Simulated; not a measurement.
# Mn2FeWO6: exchange against strain, a fit and a prediction

One exchange coupling of Mn2FeWO6 was computed for several values of isotropic strain. Fit a simple law to all rows but one, and predict the row left out.

Method: PBEsol with U = 4.5 eV on Fe d and U = 4 eV on Mn d; plane-wave spin-polarised DFT, collinear, default PAW files, exchange couplings from one run's states.

In doubt: couplings from runs with rigid moments are approximate, which bears on exchange couplings and what follows from them; warnings of the run leave room for a lower electronic state (in some of the runs), so energies may not be the lowest and differences between runs may mislead.

### 1. Set-up

It takes space group R3 (No. 146, trigonal). Conventional cell: a = 5.352 Å, b = 5.352 Å, c = 14.243 Å, α = 90.00°, β = 90.00°, γ = 120.00°. Mn has 6 O at 2.16 to 2.34 Å nearest. Mn has 6 O at 2.12 to 2.39 Å nearest. Nearest to Fe lie 6 O at 2.06 to 2.22 Å. W has 6 O at 1.94 to 2.01 Å nearest. Nearest to O lie 1 W at 2.01 Å and 1 Fe at 2.06 Å and 2 Mn at 2.12 to 2.34 Å. Nearest to O lie 1 W at 1.94 Å and 2 Mn at 2.16 to 2.39 Å and 1 Fe at 2.22 Å. Farther neighbours and most contacts between anions are not listed.

### 2. The reference run

File input.yaml:

```yaml
crystal:
  lattice:
    - [2.6761488998, 1.5450752877, 4.7475569657]
    - [-2.6761488998, 1.5450752877, 4.7475569657]
    - [0.0, -3.0901505754, 4.7475569657]
  atoms:
    - { symbol: Mn, position: [0.218114, 0.218114, 0.218114], spin: 4.2 }
    - { symbol: Mn, position: [0.719996, 0.719996, 0.719996], spin: -4.1 }
    - { symbol: Fe, position: [0.500112, 0.500112, 0.500112], spin: 3.4 }
    - { symbol: W, position: [0.006368, 0.006368, 0.006368] }
    - { symbol: O, position: [0.791045, 0.369463, 0.126831] }
    - { symbol: O, position: [0.126831, 0.791045, 0.369463] }
    - { symbol: O, position: [0.369463, 0.126831, 0.791045] }
    - { symbol: O, position: [0.889211, 0.263768, 0.65124] }
    - { symbol: O, position: [0.65124, 0.889211, 0.263768] }
    - { symbol: O, position: [0.263768, 0.65124, 0.889211] }
magnetization:
  spin_polarized: true
kpoints:
  mp_grid: { grid: [6, 6, 6] }
  band_path:
    path:
      - [0.0, 0.0, 0.0]
      - [-0.5, -0.5, -0.5]
      - [-0.5, -0.2372769029, -0.7627230971]
      - [-0.2372769029, 0.2372769029, -0.5]
      - [0.0, 0.0, -0.5]
      - [0.0, 0.0, 0.0]
      - [0.0, 0.3686384515, -0.3686384515]
    npoints: 11
hamiltonian:
  xc: pbesol
  hubbard:
    sites:
      - { species: Fe, l: d, u_eff: 4.5, starting_ns: occupation_matrices }
      - { species: Mn, l: d, u_eff: 4.0, starting_ns: occupation_matrices }
    projectors: ortho-atomic
scf:
  occupations: { method: fermi_dirac, width: 0.05 }
  lower_state_search: "off"
output:
  write_bands: true
  eigenstates:
    nscf_kmesh: { grid: [6, 6, 6] }
    top_band: c96
    exchange_couplings: { magnetic: [{ species: Mn }, { species: Fe }], moments: rigid }
checkpoint:
  read: ground.run
```

Launch:

```bash
$ dft run input.yaml --threads 8 --pin off --max-ram 15360MiB --backend cpu --events-out ev --progress --plain --runs-dir out
```

Numbers of over 12 decimals in the logs are rounded to 6 here.

The program printed:

```text
Warning: crystal.symmetry: narrowed to the stabiliser of the occupation matrices — unitary ops 3 → 1; lowered by the specified shells (site 0, l: d), (site 1, l: d), (site 2, l: d); largest admitted image defect 4.4e-16, smallest excluded 4.7e-1 — at a splitting's scale: the group the occupation matrices' own texture admits
[...]
k-point 1 ↑: bands = [... 44 lower, 8.1369, 8.3738, 8.8246, 9.0018, 9.4138, 9.5110, 12.0788, 12.1993, ... 13 higher]
  k-point 2 ↑: bands = [... 44 lower, 8.1826, 8.4161, 9.0485, 9.1239, 9.3949, 9.5487, 11.9268, 12.0745, ... 13 higher]
  k-point 111 ↓: bands = [... 44 lower, 9.4100, 10.1642, 11.9252, 12.2752, 12.2963, 13.8247, 13.9414, 14.5348, ... 13 higher]
Occupation matrices written to <dir>
[key lines of the parts left out:]
SCF converged after 14 iterations
Magnetization: 4.0000 μB (50.0000 up, 46.0000 down)
Free energy (F): -25805.256767 eV
Fermi energy:    10.965593 eV
```

Run time: 2.5 min. Hardware: 8 threads of Arm Neoverse V2, shared host; peak memory 3 GiB.

The state is ferrimagnetic, the couplings are taken by the formula for rigid moments, and E = −Σ J_ij e_i·e_j over ordered pairs of unit vectors. The series follows the Mn–Fe pairs at 3.49 Å that are the strongest in this run (other pairs at that distance have -1.99 to -1.33 meV and are not followed). The other runs scale the cell and the atoms with it by 1 + ε, without relaxing, and converge the same order anew.

### 3. The series

| strain ε (%) | J (meV) | mean-field temperature (K) | largest moment (μB) | cheapest rotation on the mesh | gap |
| --- | --- | --- | --- | --- | --- |
| -4 | -6.202 | 111 | 4.07 | negative | open |
| -2 | ? | ? | ? | ? | ? |
| 0 | -3.511 | 61.1 | 4.20 | negative | open |
| +2 | -2.659 | 45.0 | 4.25 | negative | open |
| +4 | -2.008 | 32.7 | 4.31 | negative | open |

The cheapest rotation is the lowest energy of a small turn of the moments; a negative one marks a state that is not the lowest by its couplings. Wanted: J at strain ε = -2 %.

### 4. The fit

J is a net of several terms, and no law is assured; as a first guess try a power of the distance, |J| ∝ d^(−n), a straight line of ln|J| against ln(1 + ε): ln|J| = a + b ln(1 + ε), with n = −b.

| x = ln(1 + ε) | y = ln\|J\| | x − x̄ | y − ȳ | fit |
| --- | --- | --- | --- | --- |
| -0.04082 | 1.825 | -0.0454 | 0.636 | 1.827 |
| 0 | 1.256 | -0.00455 | 0.0669 | 1.253 |
| 0.01980 | 0.9780 | 0.0153 | -0.211 | 0.9744 |
| 0.03922 | 0.6971 | 0.0347 | -0.492 | 0.7013 |

With x̄ = 0.004550 and ȳ = 1.189, least squares gives b = Σ(x − x̄)(y − ȳ)/Σ(x − x̄)² = -14.07 and a = ȳ − b x̄ = 1.253. At x = -0.02020 the line gives y = 1.537, so J = -4.65 meV.

### 5. Summary of results

| Property | Result |
| --- | --- |
| J predicted by the fit | -4.65 meV |
| J of the withheld run | -4.66 meV |
| mean-field temperature of the withheld run | 82.5 K |
| largest moment of the withheld run | 4.14 μB |
| its cheapest rotation and gap | negative, open |

In words: The fit predicts -4.65 meV, and the withheld run gave -4.66 meV: a miss of under 1 %. The line holds the rows used within 1 % of J. In 5 of the 5 runs the program gave no Tyablikov temperature (state not lowest). In every row the state is not the lowest by its own couplings, so another order may lie lower. Where the cheapest rotation is negative the state is not the lowest by its own couplings, or nearly so, and the mean-field temperature can be that of another order; the fit is made on J alone. At constrained moments the reference run gives -3.34 meV for these pairs.

What this leaves open: Computed site moments are counted inside spheres whose size follows the cell. Couplings at rigid moments can miss size and sign. Atoms were strained with the cell and not relaxed. Temperatures are mean-field values for classical spins, which lie above the model's own transition. Against total energies, these couplings put the other orders at 7.0 meV («ferri +−−», self-consistent 6.5), 6.7 meV («ferri ++−», self-consistent 6.6) and 25 meV («ferro +++», self-consistent 19) a magnetic atom above «ferri +−+» (free energies at a smearing of 0.05 eV; pairs out to 11.1 Å, the last 1 Å of which moves the sums by up to 0.0100 meV; q in fractions of the reciprocal vectors of the smallest cell). The cell is a computed entry of a database, at its computed volume; whether it is the phase that this substance takes at low temperature was not checked, so the results belong to this structure alone. The program's own search for lower states was off in the run that this rests on.

[Logs and program files are shortened in this print: banners, set-up blocks, solver, clock and traceback lines can be left out without a mark of their own.]

[Logs are printed without paths, hosts, clocks, repeated set-up lines and the standing remarks that a program may print on its own settings, such as how far it seeks lower states.]

[Hosts, paths, dates, database ids (printed as entryN), source tags and the programs' standing remarks are cut or masked in the printed files.]

[Where a cell is said to come from a database of computed structures, the database is the Materials Project.]
